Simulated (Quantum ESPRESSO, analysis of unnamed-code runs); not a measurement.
Computed results, one entry a study.

**SnO2 (P4_2/mnm), nudged elastic band: V_O hop (2.6 Å) (q = +2) (Quantum ESPRESSO)**

The cell holds 71 atoms: 24 Sn and 47 O. Its edges and angles: a = 9.507 Å, b = 9.507 Å, c = 9.626 Å, α = 90.0°, β = 90.0°, γ = 90.0°. It derives from SnO2 (space group P4_2/mnm). Nearest the centre at fractional (0.500, 0.500, 0.500): O44 at 1.16 Å, Sn67 at 1.75 Å, Sn61 at 1.75 Å, O70 at 2.56 Å, O64 at 2.56 Å, O18 at 2.56 Å, O12 at 2.56 Å, Sn25 at 3.34 Å. The cell carries charge +2.

```
method                                  : Quantum ESPRESSO plane-wave DFT, PBEsol, GBRV 1.5 PBEsol potentials; relaxation of all atoms of a defect supercell at fixed charge in a uniform background (and 1 further level or step)
program                                 : Quantum ESPRESSO 7.5
settings of one run                     : cutoff 489.805 eV, 312 bands, potential files O: o_pbesol_v1.2.uspp.F.UPF, Sn: sn_pbesol_v1.4.uspp.F.UPF, valence O: 6.0, Sn: 14.0 e, potential kinds O: us, Sn: us, k points zone centre
cost                                    : 5 runs, 48 min in all on 8 MPI ranks of Arm Neoverse V2, shared host (the runs of this entry)
notes                                   : The cell carries charge +2 in a uniform background. Keep in mind: sampling at the zone centre alone can move energies of charged and open-shell states by tenths of an eV or more in cells of this size; spin–orbit coupling, which can matter with heavy atoms, is left out. The cutoff of 36 Ry is under the 40 Ry advised for these potentials.
barrier forward                         : 1.21 eV
barrier backward                        : 1.21 eV
end less start                          : 0.00 eV
hop length                              : 2.33 Å
band iterations, as the log counts them : 12
```

The top of the band lies 1.21 eV above the start and 1.21 eV above the end, which are alike in energy and neighbours. With an assumed prefactor of 1e13 per second it gives one hop a second along this one path at about 470 K; whether such hops link up through the crystal wasn't checked.

[Logs are printed without paths, hosts, clocks, repeated set-up lines and the standing remarks that a program may print on its own settings, such as how far it seeks lower states.]

[Hosts, paths, dates, database ids (printed as entryN), source tags and the programs' standing remarks are cut or masked in the printed files.]
